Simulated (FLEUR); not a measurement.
Computed results, one entry a study.

EuS: which magnetic order is lowest. It takes space group Fm-3m (No. 225, cubic). The conventional cell has a = 5.957 Å, b = 5.957 Å, c = 5.957 Å, α = 90.00°, β = 90.00°, γ = 90.00°. Nearest to Eu lie 6 S at 2.98 Å. Nearest to S lie 6 Eu at 2.98 Å. Farther neighbours and most contacts between anions are not listed. The calculation used PBEsol with U = 6.7 eV, J = 0.7 eV on Eu f; all-electron FLAPW, Dirac cores, scalar-relativistic bands (and 1 further level or step) in FLEUR MaX-R8.1, with kmax 3.6 1/bohr, gmax 10.8 1/bohr, muffin tin radii Eu: 2.8, S: 2.17 bohr, lmax Eu: [10, 8], S: [8, 6], hist occupations, smearing width 0.03 eV, mixer Anderson, mixing 0.05, max iterations 130, stop 0.0001 me/bohr³, collinear spin, 6×6×6 k-mesh, double counting FLL, mesh matched on, seeded occupations whole cubic f orbitals, Hund's first rule, starting moments 7 0 μB in one of its runs. The lowest state found is ferromagnetic (initial ferro +), the largest site spin moment is 6.94 μB and the next finished state is antiferromagnetic, 2.52 meV a seeded atom higher. The orbital moment on the atom of largest spin, along its spin (spin–orbit run) is -0.0129 μB and the spin plus orbital moment is Eu 6.92 μB. It took 4 runs, 1.9 min in all on 4 MPI ranks of Intel Xeon 6975P-C (Granite Rapids), shared host (the runs of this entry). The lowest state found is ferromagnetic, reached from the start ferro +, with moments up to 6.94 μB. The two lowest states lie so close that the mesh, the functional or spin–orbit coupling could swap them. The database entry behind the starting cell differs from later determinations by our own check (0.1 to 0.3 % short, probably kX units). The run is spin-polarised, with a total moment of 7.00 μB a cell. This is the lowest of 3 finished starts, no proof of the ground state.

```
Eu S
1.0
     0.00000    2.97850    2.97850
     2.97850    0.00000    2.97850
     2.97850    2.97850    0.00000
Eu S
1 1
Cartesian
  0.0000 0.0000 0.0000
  2.9785 2.9785 2.9785
```

[Logs and program files are shortened in this print: banners, set-up blocks, solver, clock and traceback lines can be left out without a mark of their own.]

[Logs are printed without paths, hosts, clocks, repeated set-up lines and the standing remarks that a program may print on its own settings, such as how far it seeks lower states.]

[Hosts, paths, dates, database ids (printed as entryN), source tags and the programs' standing remarks are cut or masked in the printed files.]

[Where a cell is said to come from a database of computed structures, the database is the Materials Project.]
